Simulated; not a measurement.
# Elastic response of fluorite-type NbH2, an end member of the NbH2–ScH2 series (96 atoms), part 3 of 3

Aim: relax fluorite-type NbH2, an end member of the NbH2–ScH2 series (96 atoms), then change its volume and shape to read moduli from the stress.

Kohn-Sham DFT, PBE, PAW (set soft_2), plane waves.

So far. Step 7 (Volume -6 %): The relaxation converged after 2 steps, 0 eV below its start, with a largest force component of 0.0017 eV/Å. Step 7 (Volume -6 %): Volume -6 %: the energy stands 1.69 eV above that of the reference, at a pressure of 12.5 GPa.

### Step 8. Volume +6 %

The relaxed cell is scaled to another volume.

input.yaml

```yaml
crystal:
  lattice:
    - [9.30267, 0.00054, 0.0002]
    - [0.00054, 9.30251, 0.00081]
    - [0.0002, 0.00081, 9.30257]
  atoms:
    [... the 96 atom lines of step 4 ...]
kpoints:
  mp_grid: { grid: [2, 2, 2] }
hamiltonian:
  xc: pbe
scf:
  occupations: { method: fermi_dirac, width: 0.05 }
output:
  forces: true
  eigenvalues: true
  stress: true
relax:
  f_tol: 0.05
  max_steps: 70
```

Started as:

```bash
dft run input.yaml --threads 8 --pin off --max-ram 15872MiB --backend cpu --events-out ev --progress --plain --runs-dir out
```

Numbers of over 12 decimals in the logs are rounded to 6 here.

The program printed:

```text
[...]
Crystal: 96 atoms, lattice volume = 805.027 Å³
Basis set: ecut = 420 eV, 15659 PW (Γ), exchange–correlation on 128×128×128 points (8 copies of the dense FFT grid, shifted against one another)
Bands: 336, of which v1, the nominal top of the filled ones, is band 240 counted from 1 (239 counted from 0)
Symmetry: 1 space group operations
[...]
k-points: 8
[...]
SCF iter   1: F=—  HF=-146710.624983 eV  |F-HF|=—  |Δ(HF+E_count)|=         —  Δρ=2.00e-3  dr2=2.34e-2  ethr=1.77e-3  ⟨swp⟩=5.4  Hψ=10022  notcnv=0  defer=138
[...]
SCF iter   5: F=-146710.648707 eV  HF=-146710.648707 eV  |F-HF|=2.19e-7  |Δ(HF+E_count)|=   4.31e-6  Δρ=1.04e-5  dr2=5.95e-7  ethr=2.09e-9  ⟨swp⟩=2.0  Hψ=2733  notcnv=0  defer=319
SCF iter   6: F=-146710.648708 eV  HF=-146710.648708 eV  |F-HF|=5.85e-9  |Δ(HF+E_count)|=   2.63e-7  Δρ=1.38e-6  dr2=6.41e-9  ethr=1.24e-10  ⟨swp⟩=7.2  Hψ=9747  notcnv=0
SCF 1 converged in 6 iterations: F = -146710.648708 eV  dr2 = 6.41e-9
[...]
relax step   1: F+E_penalty+E_count = -146710.64870751 eV  Δ(F+E_penalty+E_count) = +0.000e0 eV  max|allowed force component| = 1.014e-3 eV/Å  Δτ_max = 0.0000 Å  (6 SCF iters, dr2 threshold 6.25e-5 eV, accepted)
[...]
SCF iter   1: F=—  HF=-146710.648249 eV  |F-HF|=—  |Δ(HF+E_count)|=         —  Δρ=1.41e-6  dr2=6.12e-9  ethr=1.25e-12  ⟨swp⟩=3.0  Hψ=8241  notcnv=0
[...]
SCF iter   6: F=-146710.648708 eV  HF=-146710.648708 eV  |F-HF|=2.91e-11  |Δ(HF+E_count)|=  2.91e-11  Δρ=9.51e-9  dr2=1.69e-13  ethr=1.00e-12  ⟨swp⟩=1.0  Hψ=2304  notcnv=0
SCF iter   7: F=-146710.648708 eV  HF=-146710.648708 eV  |F-HF|=2.91e-11  |Δ(HF+E_count)|=  2.91e-11  Δρ=1.48e-9  dr2=8.49e-15  ethr=1.00e-12  ⟨swp⟩=1.0  Hψ=5024  notcnv=0
SCF 2 converged in 7 iterations: F = -146710.648708 eV  dr2 = 8.49e-15
relax step   2: F+E_penalty+E_count = -146710.64870751 eV  Δ(F+E_penalty+E_count) = -9.604e-10 eV  max|allowed force component| = 1.014e-3 eV/Å  Δτ_max = 0.0000 Å  (7 SCF iters, accepted)
SCF converged after 7 iterations
Free energy (F): -146710.648708 eV
[...]
Internal energy: -146710.124681 eV  (E = F + TS)
E sigma→0 (E₀):  -146710.386694 eV
Entropy (-TS):   -0.524027 eV (-5.459 meV/atom)
Fermi energy:    14.231210 eV
[...]
Σ components = -146710.648708   (vs F -146710.648708, Δ=0.00e0)
--- Forces (eV/Å), atoms counted from 1 ---
  atom   1  Nb     0.00050792    -0.00047478     0.00027078
  atom   2  H      0.00042201    -0.00023297     0.00008085
  atom   3  H     -0.00005524     0.00020185    -0.00034031
  atom   4  Nb    -0.00028404    -0.00011656    -0.00059017
[...]
atom  96  H     -0.00035749    -0.00006605    -0.00001022
  max |Σ_I F_I| component: 4.49e-8 eV/Å
--- Stress (GPa, compression-positive) ---
       -9.220211      -0.002651      -0.001113
       -0.002651      -9.217898      -0.004325
       -0.001113      -0.004325      -9.218764
  P = ⅓ Tr σ = -9.2190 GPa (-92.190 kbar)
--- Band table (eV; the first three rows and the last of 8) ---
[...]
--- Relaxed structure (2 steps of the walk, 2 accepted, 0 SCFs on fresh bases) ---
  F+E_penalty+E_count = -146710.64870751 eV   max|allowed force component| = 1.014e-3 eV/Å
  atoms:
    - { symbol: Nb, position: [0.99975, 0.00025, 0.00013] }
    - { symbol: H, position: [0.124730, 0.125240, 0.125140] }
    - { symbol: H, position: [0.374760, 0.375230, 0.37516] }
    - { symbol: Nb, position: [0.999760, 0.25024, 0.25016] }
[...]
- { symbol: H, position: [0.6248, 0.625230, 0.875140] }
```

Run time: 68 s. Hardware: 8 threads of Arm Neoverse V1, shared host; peak memory 8.5 GiB.

The relaxation converged after 2 steps, 0 eV below its start, with a largest force component of 0.0010 eV/Å.

Volume +6 %: the energy stands 1.38 eV above that of the reference, at a pressure of -9.22 GPa.

### Step 9. Volume -10 %

The relaxed cell is scaled to another volume.

Input and log are left out; they have the form of those shown for this kind of step.

Run time: 59 s. Hardware: 8 threads of Arm Neoverse V1, shared host; peak memory 7.3 GiB; 7.4 min of CPU time.

The relaxation converged after 2 steps, 0 eV below its start, with a largest force component of 0.0020 eV/Å.

Volume -10 %: the energy stands 5.04 eV above that of the reference, at a pressure of 23.3 GPa.

### Step 10. Stretched by 1 % along x

The relaxed cell is strained along x alone, which gives the stiffness along x and its coupling to y and z.

input.yaml, the sections that differ from step 8:

```yaml
crystal:
  lattice:
    - [9.21497, 0.00053, 0.0002]
    - [0.00054, 9.12357, 0.00079]
    - [0.0002, 0.00079, 9.12363]
  atoms:
    [... the 96 atom lines of step 4 ...]
# kpoints, hamiltonian, scf, output, relax: as in step 8
```

The program printed:

```text
[...]
Crystal: 96 atoms, lattice volume = 767.055 Å³
Basis set: ecut = 420 eV, 15001 PW (Γ), exchange–correlation on 128×128×128 points (8 copies of the dense FFT grid, shifted against one another)
Bands: 336, of which v1, the nominal top of the filled ones, is band 240 counted from 1 (239 counted from 0)
Symmetry: 1 space group operations
[...]
k-points: 8
[...]
SCF iter   1: F=—  HF=-146711.936696 eV  |F-HF|=—  |Δ(HF+E_count)|=         —  Δρ=1.52e-3  dr2=1.31e-2  ethr=1.77e-3  ⟨swp⟩=5.4  Hψ=10135  notcnv=0  defer=86
[...]
SCF iter   6: F=-146711.961988 eV  HF=-146711.961988 eV  |F-HF|=1.80e-9  |Δ(HF+E_count)|=   2.46e-7  Δρ=1.09e-6  dr2=3.52e-9  ethr=6.64e-11  ⟨swp⟩=7.4  Hψ=9526  notcnv=0
SCF 1 converged in 6 iterations: F = -146711.961988 eV  dr2 = 3.52e-9
[...]
relax step   1: F+E_penalty+E_count = -146711.96198846 eV  Δ(F+E_penalty+E_count) = +0.000e0 eV  max|allowed force component| = 1.215e-3 eV/Å  Δτ_max = 0.0000 Å  (6 SCF iters, dr2 threshold 6.25e-5 eV, accepted)
[...]
SCF iter   6: F=-146711.961988 eV  HF=-146711.961988 eV  |F-HF|=5.82e-11  |Δ(HF+E_count)|=    0.00e0  Δρ=4.81e-9  dr2=7.15e-14  ethr=1.00e-12  ⟨swp⟩=1.0  Hψ=5024  notcnv=0
SCF 2 converged in 6 iterations: F = -146711.961988 eV  dr2 = 7.15e-14
relax step   2: F+E_penalty+E_count = -146711.96198846 eV  Δ(F+E_penalty+E_count) = -8.149e-10 eV  max|allowed force component| = 1.213e-3 eV/Å  Δτ_max = 0.0000 Å  (6 SCF iters, accepted)
SCF converged after 6 iterations
Free energy (F): -146711.961988 eV
[...]
Internal energy: -146711.449553 eV  (E = F + TS)
E sigma→0 (E₀):  -146711.705771 eV
Entropy (-TS):   -0.512436 eV (-5.338 meV/atom)
Fermi energy:    15.073207 eV
[...]
--- Forces (eV/Å), atoms counted from 1 ---
  atom   1  Nb     0.00066379    -0.00065560     0.00038437
  atom   2  H      0.00036490    -0.00030441     0.00003268
  atom   3  H     -0.00003616     0.00023111    -0.00034172
  atom   4  Nb    -0.00031290    -0.00008850    -0.00073257
  atom   5  H     -0.00006617     0.00003536     0.00015813
  atom   6  H     -0.00005547    -0.00012253     0.00005257
  atom   7  Nb    -0.00041463     0.00019596    -0.00028252
  atom   8  H      0.00016760    -0.00009646    -0.00012651
  atom   9  H      0.00028990    -0.00034462     0.00013928
  atom  10  Nb    -0.00033320     0.00073572     0.00020292
  atom  11  H      0.00027565    -0.00007837     0.00002492
  atom  12  H     -0.00005176    -0.00025754     0.00000501
  atom  13  Nb    -0.00003971     0.00006410     0.00030004
  atom  14  H      0.00018345     0.00023957    -0.00022303
[...]
atom  95  H     -0.00012021    -0.00011152     0.00002835
  atom  96  H     -0.00028888    -0.00004330     0.00004981
  max |Σ_I F_I| component: 9.49e-8 eV/Å
--- Stress (GPa, compression-positive) ---
       -2.673310      -0.002481      -0.001069
       -0.002481      -1.270336      -0.005306
       -0.001069      -0.005306      -1.271241
  P = ⅓ Tr σ = -1.7383 GPa (-17.383 kbar)
--- Band table (eV; the first three rows and the last of 8) ---
[...]
--- Relaxed structure (2 steps of the walk, 2 accepted, 0 SCFs on fresh bases) ---
  F+E_penalty+E_count = -146711.96198846 eV   max|allowed force component| = 1.213e-3 eV/Å
  atoms:
    - { symbol: Nb, position: [0.99975, 0.00025, 0.00013] }
    - { symbol: H, position: [0.124730, 0.12524, 0.125140] }
    - { symbol: H, position: [0.374760, 0.375230, 0.37516] }
    - { symbol: Nb, position: [0.999760, 0.250240, 0.25016] }
[...]
- { symbol: H, position: [0.624800, 0.625230, 0.875140] }
```

Elapsed: 62 s, on 8 threads; peak memory 8.1 GiB.

The relaxation converged after 2 steps, 0 eV below its start, with a largest force component of 0.0012 eV/Å.

Stretched by 1 % along x: the energy stands 0.0629 eV above that of the reference, at a pressure of -1.74 GPa.

### Step 11. Pressure against volume

Atoms are relaxed at each volume, in the scaled cell.

| volume change (%) | volume (Å³/atom) | energy change (meV/atom) | pressure (GPa) | largest move on relaxing (Å) | bonds |
| --- | --- | --- | --- | --- | --- |
| -10 | 7.120 | 52.52 | 23.26 | 0.00 | 256 |
| -6 | 7.436 | 17.59 | 12.51 | 0.00 | 256 |
| -3 | 7.674 | 4.15 | 5.78 | 0.00 | 256 |
| +0 | 7.911 | 0.00 | 0.00 | - | 256 |
| +3 | 8.148 | 3.76 | -4.96 | 0.00 | 256 |
| +6 | 8.386 | 14.33 | -9.22 | 0.00 | 256 |

### Step 12. Uniaxial strain and shear

Stress (GPa, compression positive) less that of the relaxed cell, atoms relaxed:

| strain | xx | yy | zz | xy | energy change (meV/atom) |
| --- | --- | --- | --- | --- | --- |
| stretched by 1 % along x | -2.672 | -1.271 | -1.271 | 0.000 | 0.65 |

### Step 13. Findings

The bulk modulus, from the slope of pressure against ln V over the three points nearest the relaxed volume, is 179 GPa; a quadratic over all points gives a pressure derivative of about 4.4.

**Limits.** Strains are finite and relaxations stop at the force tolerance of the input, which can leave moduli too stiff; they are those of a static cell at zero temperature. Volumes are changed with the cell's shape held, so in an anisotropic solid the modulus lies over the one under free hydrostatic load. The program notes that the SCF threshold of the relaxations is loose for the stress.

The DFT runs together took 9.3 min of wall time.

[Logs are printed without paths, hosts, clocks, repeated set-up lines and the standing remarks that a program may print on its own settings, such as how far it seeks lower states.]

[Hosts, paths, dates, database ids (printed as entryN), source tags and the programs' standing remarks are cut or masked in the printed files.]
